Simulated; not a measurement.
## Bands by layer and vacuum level of bilayer Se3Br

How far below the vacuum do the levels of bilayer Se3Br lie, and where along the normal do they sit?

Program: an electronic-structure code. Level of theory: DFT, PBE, plane-wave PAW, default files, scalar-relativistic. Results are calculated unless marked as measured.

### Step 1. Set-up

The structure is tetragonal, space group I4/mmm (No. 139). The conventional cell has a = 3.802 Å, b = 3.802 Å, c = 16.964 Å, α = 90.00°, β = 90.00°, γ = 90.00°. Br has 4 Se at 2.69 Å nearest. Se has 4 Br at 2.69 Å nearest. Nearest to Se lie 4 Se at 2.69 Å. Farther neighbours and most contacts between anions are not listed.

### Step 2. The crystal that the slab is cut from

The crystal itself, as given and without relaxation, is the reference for what the surface changes.

input.yaml reads:

```yaml
crystal:
  lattice:
    - [-1.901242, 1.901242, 8.4819]
    - [1.901242, -1.901242, 8.4819]
    - [1.901242, 1.901242, -8.4819]
  atoms:
    - { symbol: Br, position: [0.0, 0.0, 0.0] }
    - { symbol: Se, position: [0.5, 0.5, 0.0] }
    - { symbol: Se, position: [0.75, 0.25, 0.5] }
    - { symbol: Se, position: [0.25, 0.75, 0.5] }
kpoints:
  mp_grid: { grid: [8, 8, 8] }
scf:
  occupations: { method: fermi_dirac, width: 0.05 }
  n_extra_bands: 4
hamiltonian:
  xc: pbe
  pseudopotentials: { kind: paw }
output:
  forces: true
  stress: true
```

The run is started by

```sh
$ dft run input.yaml --threads 4 --pin off --max-ram 8192MiB --backend cpu --events-out ev --progress --plain --runs-dir out
```

Numbers of over 12 decimals in the logs are rounded to 6 here.

The log of the run:

```text
basis.fft_grid_basis auto: the FFT boxes are laid along the combinations [[1, 0, 1], [0, 1, 1], [0, 0, 1]] of the cell's own vectors, 3.802, 3.802 and 8.898 Å long. The dense box has 27×27×60 points. Along the cell's own vectors, as sized, it would have 60×60×60, 4.94 times as many. Of the 16 symmetry operations that the crystal satisfies within crystal.symmetry.tolerance (time reversal apart; of a slab, those that k [...]
scf.n_extra_bands = 4 over 28 filled bands (N_el = 55.0): the run solves 32 bands
Engine: dft, x86_64-unknown-linux-gnu
Pseudopotentials: kind: paw
Pseudopotential: Br, paw, valence charge 7, recommended cutoff 420 eV (normal), Br.paw
Pseudopotential: Se, paw, valence charge 16, recommended cutoff 420 eV (normal), Se.paw
Functional definition: PBE
  parameter kappa = 0.804
  parameter beta = 0.066725
  exchange = pbe_x(kappa = kappa, mu = beta*pi^2/3)
  correlation = pbe_c(beta = beta)
Crystal: 4 atoms, lattice volume = 122.639 Å³
Basis set: ecut = 420 eV, 2417 PW (Γ), FFT grids on a1+a3, a2+a3, a3, exchange–correlation on 54×54×120 points (8 copies of the dense FFT grid, shifted against one another)
Bands: 32, of which v1, the nominal top of the filled ones, is band 28 counted from 1 (27 counted from 0)
Symmetry: 16 space group operations
Space group: I4/mmm (ITA 139), of the structure as read, at distance tolerance 5.0e-5 Å
k-points: 59 of 512
Non-local potential: Br, projectors of the file, l = 0: 2, l = 1: 2, l = 2: 2
Non-local potential: Se, projectors of the file, l = 0: 2, l = 1: 2, l = 2: 3, l = 3: 1
PAW form: soft (Blöchl's): semilocal exchange-correlation on the pseudo side does not see the compensation charge
PAW one-centre angular grid: Br, 110 points (default); XC on 64 Gauss nodes
PAW one-centre angular grid: Se, 590 points (default); XC on 64 Gauss nodes
Initial density: superposition of atomic densities (neutral atoms: chi_scale 0, normalization atom), corrected by the library's trained network
Initial wavefunctions: pseudopotential atomic-orbital guess
Functional: x = pbe(κ = 0.804, μ = 0.219515), c = pbe(β = 0.066725)
SCF iter   1: F=—  HF=-19189.267483 eV  |F-HF|=—  |Δ(HF+E_count)|=         —  Δρ=6.11e-3  dr2=3.03e-1  ethr=1.77e-3  ⟨swp⟩=6.3  Hψ=7629  notcnv=0
preconditioner: auto → LDOS  [insulator: Δε(μ)=0.178 eV  Ē_g=9.204 eV  σ=0.050 eV  W_gap=0.65  n_scr=26 (ndim 8)  ℏωp=16.8 eV  f_vac=0.217  D(μ)=1.50/eV (n_scr^D=4)  ε∞_Penn≈4.3  β→1.0]
SCF iter   2: F=—  HF=-19189.239220 eV  |F-HF|=—  |Δ(HF+E_count)|=   2.83e-2  Δρ=3.39e-3  dr2=8.81e-2  ethr=5.51e-4  ⟨swp⟩=2.2  Hψ=2528  notcnv=0  defer=22
SCF iter   3: F=—  HF=-19189.232990 eV  |F-HF|=—  |Δ(HF+E_count)|=   6.23e-3  Δρ=7.74e-4  dr2=6.73e-3  ethr=1.60e-4  ⟨swp⟩=1.7  Hψ=1915  notcnv=0  defer=22
SCF iter   4: F=—  HF=-19189.232433 eV  |F-HF|=—  |Δ(HF+E_count)|=   5.56e-4  Δρ=1.01e-4  dr2=6.76e-5  ethr=1.22e-5  ⟨swp⟩=1.1  Hψ=1871  notcnv=0  defer=22
SCF iter   5: F=—  HF=-19189.232385 eV  |F-HF|=—  |Δ(HF+E_count)|=   4.82e-5  Δρ=3.79e-5  dr2=7.79e-6  ethr=1.23e-7  ⟨swp⟩=2.0  Hψ=2431  notcnv=0  defer=22
SCF iter   6: F=—  HF=-19189.232385 eV  |F-HF|=—  |Δ(HF+E_count)|=   5.54e-7  Δρ=7.49e-6  dr2=2.81e-7  ethr=1.42e-8  ⟨swp⟩=1.8  Hψ=2036  notcnv=0  defer=22
SCF iter   7: F=—  HF=-19189.232385 eV  |F-HF|=—  |Δ(HF+E_count)|=   2.28e-8  Δρ=3.90e-6  dr2=1.81e-7  ethr=1.82e-10  ⟨swp⟩=4.9  Hψ=7345  notcnv=0
SCF iter   8: F=-19189.232385 eV  HF=-19189.232385 eV  |F-HF|=2.93e-8  |Δ(HF+E_count)|=   1.28e-8  Δρ=1.48e-6  dr2=3.00e-8  ethr=1.82e-10  ⟨swp⟩=3.0  Hψ=6488  notcnv=0
SCF 1 converged in 8 iterations: F = -19189.232385 eV  dr2 = 3.00e-8
  greatest PAW one-centre occupation: 1.000 electrons in one spin orbital (limit 2), on the Se atom at site 1 (counted from 0), in its partial waves of l = 2
SCF converged after 8 iterations
Free energy (F): -19189.232385 eV
Harris-Foulkes:  -19189.232385 eV  (|F-HF|=2.93e-8)
Internal energy: -19189.211758 eV  (E = F + TS)
E sigma→0 (E₀):  -19189.222071 eV
Entropy (-TS):   -0.020626 eV (-5.157 meV/atom)
Fermi energy:    4.830848 eV
--- Per-component energies (eV) ---
  E_band       = -1325.696357
  E_kinetic    = 480.649811
  E_local      = -9117.384409  (includes V_loc(G=0)·N_el)
  E_nonlocal   = -1712.288834
  E_hartree    = 4387.891125
  E_xc         = -572.253871
  E_vxc        = -391.775402  (∫ρ·V_xc dr)
  E_paw        = -7983.665242  (= ΣΔE_a)
  E_vpaw       = 639.327728  (= ΣTr[D̂ρ^β])
  E_aug_tail   = -0.001734  (compensation charges beyond the density's cutoff)
  E_ewald      = -4672.158603
  E_smearing   = -0.020626  (= −TS)
  E_closure    = 0.000000  (closes the sum)
  Σ components = -19189.232385   (vs F -19189.232385, Δ=0.00e0)
--- Forces (eV/Å), atoms counted from 1 ---
  atom   1  Br     0.00000000     0.00000000     0.00000000
  atom   2  Se     0.00000000     0.00000000     0.00000000
  atom   3  Se     0.00000000    -0.00000000     0.00000000
  atom   4  Se     0.00000000    -0.00000000     0.00000000
  max |Σ_I F_I| component: 1.36e-19 eV/Å
--- Stress (GPa, compression-positive) ---
        0.187177       0.000000       0.000000
        0.000000       0.187177      -0.000000
        0.000000      -0.000000       0.155417
  P = ⅓ Tr σ = 0.1766 GPa (1.766 kbar)
```

Elapsed: 3.6 s, on 4 threads of AMD EPYC 7B13 (Zen 3), shared host; peak memory 0.57 GiB.

Numbers from this step:

```
free energy             : -19189.2324 eV
energy at zero smearing : -19189.2221 eV
smearing term TS        : 0.02063 eV
Fermi energy            : 4.831 eV
symmetry operations     : 16
pressure                : 0.1766 GPa
```

The run ends at a pressure of 0.18 GPa.

### Step 3. Relaxation

Levels and vacuum steps follow bond lengths, so the atoms are relaxed first. A dipole correction cancels the field between unlike faces. A dispersion term is on, which sets the spacing of the sheets.

The cell differs from the one that the last finished run ended in (a 8.898 → 3.802 Å, b 8.898 → 3.802 Å, c 8.898 → 19.241 Å, α 155.3 → 90.0°, β 155.3 → 90.0°, γ 35.2 → 90.0°).

input.yaml reads:

```yaml
crystal:
  lattice:
    - [3.802484, 0.0, 0.0]
    - [0.0, 3.802484, 0.0]
    - [0.0, 0.0, 19.24095]
  atoms:
    - { symbol: Br, position: [0.5, 0.5, 0.610206357], spin: 0.3 }
    - { symbol: Se, position: [0.0, 0.0, 0.610206357], spin: 0.3 }
    - { symbol: Se, position: [0.0, 0.5, 0.389793643], spin: 0.3 }
    - { symbol: Se, position: [0.5, 0.0, 0.389793643], spin: 0.3 }
magnetization:
  spin_polarized: true
kpoints:
  mp_grid: { grid: [8, 8, 1] }
scf:
  occupations: { method: fermi_dirac, width: 0.05 }
  n_extra_bands: 8
hamiltonian:
  xc: pbe
  pseudopotentials: { kind: paw }
  dispersion: d3bj
output:
  forces: true
  write_potential: true
  volumetric_format: []
efield:
  axis: 3
  dipole_correction: true
relax:
  f_tol: 0.03
  max_steps: 45
```

The log of the run:

```text
[...]
Crystal: 4 atoms, lattice volume = 278.203 Å³
Basis set: ecut = 420 eV, 5425 PW (Γ), exchange–correlation on 54×54×270 points (8 copies of the dense FFT grid, shifted against one another)
Bands: 36, of which v1, the nominal top of the filled ones, is band 28 counted from 1 (27 counted from 0)
Symmetry: 8 space group operations
k-points: 15 of 64
[...]
Starting moments: Σ|m| = 1.2 μB on 4 of 4 sites
[...]
iter 1 solved again at ethr=1.44e-3 eV; its pass at ethr=3.10e-3 eV (dr2=7.94e-1 eV) is discarded
SCF iter   1: F=—  HF=-19190.153675 eV  |F-HF|=—  |Δ(HF+E_count)|=         —  Δρ=1.49e-2 (↑1.49e-2 ↓1.39e-2)  dr2=7.86e-1  dr2_m=3.97e-1  M=0.177 μB ∫|m|=0.184 μB  β_m=0.30  ethr=1.44e-3  p=-0.000 e·Å  D=-1.67e-6 V/Å  ΔV_dip=0.00 eV  dr2_dipole=8.70e-2  V_vac-E_F(+/−)=5.52/5.52 eV  ⟨swp⟩=1.1  Hψ=6218  notcnv=0
efield: sawtooth ramp at fractional position 0.9500 (placed from the atoms, in the widest stretch of the axis that holds none; the zero of the levels goes with the place), width 0.1000; the density the first Hamiltonian is built on has a dipole p = -0.000 e·Å; the dipole correction subtracts the counter field D = -1.67e-6 V/Å, which shifts the + side's vacuum level by +0.00 eV against the − side's; the planar-averaged density in the ramp window peaks in size at 1.4e-5 e/Å³
[...]
spin=Collinear: LDOS preconditioning applied to the charge; magnetization (m = ρ↑ − ρ↓) channel mixes plain (no charge-response kernel on spin).
SCF iter   2: F=—  HF=-19190.067368 eV  |F-HF|=—  |Δ(HF+E_count)|=   8.63e-2  Δρ=1.01e-2 (↑1.01e-2 ↓9.54e-3)  dr2=2.99e-1  dr2_m=1.97e-1  M=0.122 μB ∫|m|=0.128 μB  β_m=0.30  ethr=1.43e-3  p=0.003 e·Å  D=1.64e-3 V/Å  ΔV_dip=-0.03 eV  dr2_dipole=2.97e-2  V_vac-E_F(+/−)=5.57/5.60 eV  ⟨swp⟩=1.9  Hψ=1235  notcnv=0  κ⁻¹=1.0e0(r=1)
[...]
SCF iter   7: F=—  HF=-19190.034780 eV  |F-HF|=—  |Δ(HF+E_count)|=   1.16e-3  Δρ=1.54e-3 (↑1.54e-3 ↓1.54e-3)  dr2=2.16e-5  dr2_m=6.04e-3  M=0.046 μB ∫|m|=0.049 μB  β_m=0.38  ethr=1.90e-7  p=0.011 e·Å  D=7.23e-3 V/Å  ΔV_dip=-0.14 eV  dr2_dipole=5.51e-6  V_vac-E_F(+/−)=5.55/5.69 eV  ⟨swp⟩=2.0  Hψ=1366  notcnv=0  defer=72
[...]
spin-set hold released at iteration 7 (site moments contracting): the magnetisation degrees of freedom join the quasi-Newton model from the next iteration; the mixer history was flushed
SCF iter   8: F=—  HF=-19190.035521 eV  |F-HF|=—  |Δ(HF+E_count)|=   7.42e-4  Δρ=9.78e-4 (↑9.78e-4 ↓9.72e-4)  dr2=1.24e-5  dr2_m=2.42e-3  M=0.034 μB ∫|m|=0.036 μB  β_m=0.62  ethr=3.93e-8  p=0.011 e·Å  D=7.33e-3 V/Å  ΔV_dip=-0.14 eV  dr2_dipole=3.83e-6  V_vac-E_F(+/−)=5.55/5.69 eV  ⟨swp⟩=11.3  Hψ=8999  notcnv=0
density mixer auto → msr1: a metal under ldos (density of states about μ 0.92 of a free-electron gas's, 40 screened modes)
SCF iter   9: F=—  HF=-19190.036280 eV  |F-HF|=—  |Δ(HF+E_count)|=   7.59e-4  Δρ=1.25e-4 (↑1.24e-4 ↓1.25e-4)  dr2=3.05e-7  dr2_m=3.98e-5  M=0.006 μB ∫|m|=0.007 μB  β_m=0.81  ethr=2.25e-8  p=0.012 e·Å  D=7.49e-3 V/Å  ΔV_dip=-0.14 eV  dr2_dipole=1.73e-8  V_vac-E_F(+/−)=5.55/5.70 eV  ⟨swp⟩=12.1  Hψ=9539  notcnv=0
[...]
SCF iter  13: F=-19190.036315 eV  HF=-19190.036315 eV  |F-HF|=5.20e-9  |Δ(HF+E_count)|=   1.62e-7  Δρ=1.64e-6 (↑1.07e-6 ↓1.64e-6)  dr2=1.37e-8  dr2_m=3.33e-9  M=0.000 μB ∫|m|=0.000 μB  ethr=3.44e-10  p=0.012 e·Å  D=7.50e-3 V/Å  ΔV_dip=-0.14 eV  dr2_dipole=2.85e-9  V_vac-E_F(+/−)=5.55/5.70 eV  ⟨swp⟩=9.6  Hψ=6179  notcnv=0
WARN: the starting moments were not kept: the SCF closed with an absolute magnetisation of 1.3e-4 μB, where they sum to 1.2 μB in size (4 sites). That is at most 0.1 of that sum. Measured as dr2_m measures the in/out step, that magnetisation stands 3.0e-9 eV from none, at or under the dr2_threshold of 2.3e-5 eV: it is no larger than a step whose dr2_m would equal this threshold. The system may hold no moment; this SC [...]
SCF 1 converged in 13 iterations: F = -19190.036315 eV  dr2 = 1.37e-8
[...]
relax step   1: F+E_penalty+E_count = -19190.03631509 eV  Δ(F+E_penalty+E_count) = +0.000e0 eV  max|allowed force component| = 7.056e-2 eV/Å  Δτ_max = 0.0000 Å  (13 SCF iters, dr2 threshold 2.25e-5 eV, accepted)
[...]
Starting moments: Σ|m| = 1.2 μB on 4 of 4 sites; this step starts from the density that it was given
[...]
SCF iter   1: F=—  HF=-19190.057470 eV  |F-HF|=—  |Δ(HF+E_count)|=         —  Δρ=7.99e-3 (↑7.99e-3 ↓5.62e-3)  dr2=9.60e-2  dr2_m=9.26e-2  M=-0.020 μB ∫|m|=0.062 μB  β_m=0.30  ethr=1.78e-4  p=0.012 e·Å  D=7.50e-3 V/Å  ΔV_dip=-0.14 eV  dr2_dipole=8.81e-6  V_vac-E_F(+/−)=5.55/5.70 eV  ⟨swp⟩=1.4  Hψ=4690  notcnv=0  defer=69
efield: sawtooth ramp at fractional position 0.9500 (handed on by an earlier solve), width 0.1000; the density the first Hamiltonian is built on has a dipole p = 0.012 e·Å; the dipole correction subtracts the counter field D = 7.50e-3 V/Å, which shifts the + side's vacuum level by -0.14 eV against the − side's; the planar-averaged density in the ramp window peaks in size at 1.8e-5 e/Å³
[...]
SCF iter   2: F=—  HF=-19190.059903 eV  |F-HF|=—  |Δ(HF+E_count)|=   2.43e-3  Δρ=5.33e-3 (↑5.33e-3 ↓4.12e-3)  dr2=2.57e-2  dr2_m=4.70e-2  M=-0.017 μB ∫|m|=0.048 μB  β_m=0.54  ethr=1.75e-4  p=0.011 e·Å  D=6.98e-3 V/Å  ΔV_dip=-0.13 eV  dr2_dipole=1.81e-5  V_vac-E_F(+/−)=5.61/5.74 eV  ⟨swp⟩=2.0  Hψ=1412  notcnv=0  defer=69
[...]
SCF iter  11: F=-19190.080549 eV  HF=-19190.080549 eV  |F-HF|=1.02e-10  |Δ(HF+E_count)|=  9.35e-10  Δρ=7.31e-8 (↑7.07e-8 ↓7.31e-8)  dr2=2.42e-11  dr2_m=1.08e-11  M=-0.000 μB ∫|m|=0.000 μB  ethr=1.87e-12  p=0.013 e·Å  D=8.45e-3 V/Å  ΔV_dip=-0.16 eV  dr2_dipole=5.27e-14  V_vac-E_F(+/−)=5.56/5.72 eV  ⟨swp⟩=4.8  Hψ=5430  notcnv=0
the starting moments were not kept: the SCF closed with an absolute magnetisation of 7.7e-6 μB, where they sum to 1.2 μB in size (4 sites). That is at most 0.1 of that sum. Measured as dr2_m measures the in/out step, that magnetisation stands 5.0e-12 eV from none, at or under the dr2_threshold of 1.0e-7 eV: it is no larger than a step whose dr2_m would equal this threshold.
SCF 2 converged in 11 iterations: F = -19190.080549 eV  dr2 = 2.42e-11
relax step   2: F+E_penalty+E_count = -19190.08054919 eV  Δ(F+E_penalty+E_count) = -4.423e-2 eV  max|allowed force component| = 5.862e-2 eV/Å  Δτ_max = 0.1937 Å  (11 SCF iters, accepted)
SCF iter   1: F=—  HF=-19190.065219 eV  |F-HF|=—  |Δ(HF+E_count)|=         —  Δρ=7.62e-3 (↑7.62e-3 ↓5.29e-3)  dr2=8.93e-2  dr2_m=8.43e-2  M=-0.019 μB ∫|m|=0.057 μB  β_m=0.30  ethr=1.52e-3  p=0.013 e·Å  D=8.46e-3 V/Å  ΔV_dip=-0.16 eV  dr2_dipole=2.09e-4  V_vac-E_F(+/−)=5.57/5.73 eV  ⟨swp⟩=6.4  Hψ=3401  notcnv=0  defer=42
[...]
SCF iter  10: F=-19190.085729 eV  HF=-19190.085729 eV  |F-HF|=2.55e-11  |Δ(HF+E_count)|=   1.16e-9  Δρ=2.55e-7 (↑2.01e-7 ↓2.55e-7)  dr2=1.25e-9  dr2_m=5.37e-11  M=-0.000 μB ∫|m|=0.000 μB  ethr=3.06e-12  p=0.016 e·Å  D=1.04e-2 V/Å  ΔV_dip=-0.20 eV  dr2_dipole=9.56e-11  V_vac-E_F(+/−)=5.57/5.77 eV  ⟨swp⟩=6.0  Hψ=5835  notcnv=0
[...]
SCF 3 converged in 10 iterations: F = -19190.085729 eV  dr2 = 1.25e-9
relax step   3: F+E_penalty+E_count = -19190.08572894 eV  Δ(F+E_penalty+E_count) = -5.180e-3 eV  max|allowed force component| = 8.485e-2 eV/Å  Δτ_max = 0.1914 Å  (10 SCF iters, accepted)
[...]
relax step   4: F+E_penalty+E_count = -19190.09620281 eV  Δ(F+E_penalty+E_count) = -1.047e-2 eV  max|allowed force component| = 3.439e-2 eV/Å  Δτ_max = 0.1596 Å  (7 SCF iters, dr2 threshold 4.97e-6 eV, accepted)
[...]
relax step   5: F+E_penalty+E_count = -19190.09355584 eV  Δ(F+E_penalty+E_count) = +2.647e-3 eV  max|allowed force component| = 3.450e-2 eV/Å  Δτ_max = 0.1003 Å  (10 SCF iters, rejected (line search))
[...]
relax step   6: F+E_penalty+E_count = -19190.09662316 eV  Δ(F+E_penalty+E_count) = -4.204e-4 eV  max|allowed force component| = 3.063e-2 eV/Å  Δτ_max = 0.0501 Å  (9 SCF iters, accepted)
SCF iter   1: F=—  HF=-19190.097539 eV  |F-HF|=—  |Δ(HF+E_count)|=         —  Δρ=4.81e-4 (↑4.81e-4 ↓3.98e-4)  dr2=2.57e-3  dr2_m=2.17e-4  M=-0.000 μB ∫|m|=0.004 μB  β_m=0.30  ethr=1.28e-5  p=0.016 e·Å  D=1.02e-2 V/Å  ΔV_dip=-0.20 eV  dr2_dipole=5.17e-4  V_vac-E_F(+/−)=5.55/5.75 eV  ⟨swp⟩=3.3  Hψ=2458  notcnv=0  defer=72
[...]
SCF iter   7: F=-19190.097173 eV  HF=-19190.097173 eV  |F-HF|=4.29e-10  |Δ(HF+E_count)|=   1.04e-8  Δρ=1.24e-7 (↑1.24e-7 ↓1.12e-7)  dr2=3.42e-10  dr2_m=1.41e-11  M=-0.000 μB ∫|m|=0.000 μB  ethr=3.73e-12  p=0.016 e·Å  D=1.07e-2 V/Å  ΔV_dip=-0.21 eV  dr2_dipole=9.60e-11  V_vac-E_F(+/−)=5.55/5.76 eV  ⟨swp⟩=6.0  Hψ=5346  notcnv=0
[...]
SCF 7 converged in 7 iterations: F = -19190.097173 eV  dr2 = 3.42e-10
relax step   7: F+E_penalty+E_count = -19190.09717341 eV  Δ(F+E_penalty+E_count) = -5.502e-4 eV  max|allowed force component| = 1.627e-3 eV/Å  Δτ_max = 0.0247 Å  (7 SCF iters, accepted)
NSCF: frozen V_eff on 15 k-points
the band table was solved once a step of the walk had ended and its energy, with any forces and stress, was formed, with the checks that follow a solve (6096 applications of the Hamiltonian). They found nothing against the state; the energy, forces and stress were not computed again (output.eigenvalues in the input reference)
WARN: The input density's exchange-correlation potential varies sharply where the density is thin. Do not read a vacuum level from v_tot or v_xc, or from such a field of the output density. On a cell that repeats whose density bears no net charge and no dipole along the vacuum's axis use v_es (v_loc + v_h of the components); under efield.dipole_correction with no amplitude use v_es + v_field, which holds any external [...]
SCF converged after 7 iterations
Magnetization: -0.0000 μB (27.5000 up, 27.5000 down)
Absolute magnetization: 0.0000 μB (∫|ρ↑−ρ↓|, with the PAW one-centre terms)
[...]
Per-site moments (μB) at R_I (Å): [(-5.758444499133168e-7, 1.112965), (-2.3640270119263834e-6, 1.112965), (4.6471975999230874e-8, 1.109114), (4.6471975856159935e-8, 1.109114)]
Free energy (F): -19190.097173 eV
[...]
Internal energy: -19190.079058 eV  (E = F + TS)
E sigma→0 (E₀):  -19190.088116 eV
Entropy (-TS):   -0.018115 eV (-4.529 meV/atom)
Fermi energy:    -1.043899 eV
Dipole field:    D = 0.010697 V/Å  (p = 0.016446 e·Å, saw-weighted, corrected)
Work function:   Φ+ = 5.5493 eV   Φ− = 5.7551 eV
Levels:          The Fermi level and band energies are counted from a zero that moves with the ramp; work functions are not
[...]
--- Forces (eV/Å), atoms counted from 1 ---
  atom   1  Br    -0.00000000     0.00000000    -0.00031410
  atom   2  Se    -0.00000000     0.00000000    -0.00162866
  atom   3  Se    -0.00000000     0.00000000     0.00096800
  atom   4  Se     0.00000000     0.00000000     0.00096800
  max |Σ_I F_I| component: 6.76e-6 eV/Å
--- Band table (eV; the first three rows and the last of 30) ---
  k-point 0 ↑: bands = [... 24 lower, -4.1798, -0.8069, 0.2082, 1.3064, 1.3064, 2.7054, 2.7054, 3.4300, ... 4 higher]
  k-point 1 ↑: bands = [... 24 lower, -4.0626, -1.0143, -0.0360, 0.7077, 0.8185, 1.9532, 2.1248, 3.5979, ... 4 higher]
  k-point 2 ↑: bands = [... 24 lower, -3.7271, -1.6236, -0.6353, -0.5494, -0.2470, 0.4670, 0.8583, 4.0645, ... 4 higher]
  k-point 14 ↓: bands = [... 24 lower, -2.0038, -2.0038, -1.9062, 2.4237, 2.4237, 4.4725, 4.4751, 4.8999, ... 4 higher]
--- Relaxed structure (7 steps of the walk, 6 accepted, 0 SCFs on fresh bases) ---
  F+E_penalty+E_count = -19190.09717341 eV   max|allowed force component| = 1.627e-3 eV/Å
  atoms:
    - { symbol: Br, position: [0.5, 0.5, 0.600298] }
    - { symbol: Se, position: [-2.1199060217142932e-17, 0.0, 0.588643] }
    - { symbol: Se, position: [1.5470273574001063e-17, 0.5, 0.405530] }
    - { symbol: Se, position: [0.5, 0.0, 0.405530] }
```

Wall time 44 s (4 threads); peak memory 0.76 GiB.

Step by step:

| step | energy less that of the first step (eV) | largest force component (eV/Å) |
| --- | --- | --- |
| 1 | 0.0000 | 0.0706 |
| 2 | -0.0442 | 0.0586 |
| 3 | -0.0494 | 0.0848 |
| 4 | -0.0599 | 0.0344 |
| 5 | -0.0572 | 0.0345 |
| 6 | -0.0603 | 0.0306 |
| 7 | -0.0609 | 0.0016 |

Relaxation step 5 was tried and not accepted.

The run keeps the 8 symmetry operations that it works with, so distortions that break them were not tested.

The atoms that moved most (Å):

| atom | dx | dy | dz | length |
| --- | --- | --- | --- | --- |
| Se2 | 0.000 | 0.000 | -0.415 | 0.415 |
| Se3 | 0.000 | 0.000 | 0.303 | 0.303 |
| Se4 | 0.000 | 0.000 | 0.303 | 0.303 |
| Br1 | 0.000 | 0.000 | -0.191 | 0.191 |

The relaxed structure:

```xyz
4
Lattice="3.8025 0.0000 0.0000 0.0000 3.8025 0.0000 0.0000 0.0000 19.2410" Properties=species:S:1:pos:R:3
Br    1.9012    1.9012   11.5503
Se    0.0000    0.0000   11.3261
Se    0.0000    1.9012    7.8028
Se    1.9012    0.0000    7.8028
```

This step gave:

```
free energy               : -19190.0972 eV
energy at zero smearing   : -19190.0881 eV
smearing term TS          : 0.01812 eV
Fermi energy              : -1.044 eV
symmetry operations       : 8
work function, upper face : 5.549 eV
work function, lower face : 5.755 eV
```

The relaxation ends 15 meV an atom lower, with a largest force component of 0.0016 eV/Å. The starting moments have collapsed: the run ends non-magnetic.

(Part 1 of 4 ends here.)

[Logs are printed without paths, hosts, clocks, repeated set-up lines and the standing remarks that a program may print on its own settings, such as how far it seeks lower states.]

[Hosts, paths, dates, database ids (printed as entryN), source tags and the programs' standing remarks are cut or masked in the printed files.]

[Maps of the electrostatic potential energy from the program leave out the sawtooth potential of an applied field or a dipole correction, so their vacuum need not be flat; work functions include it.]
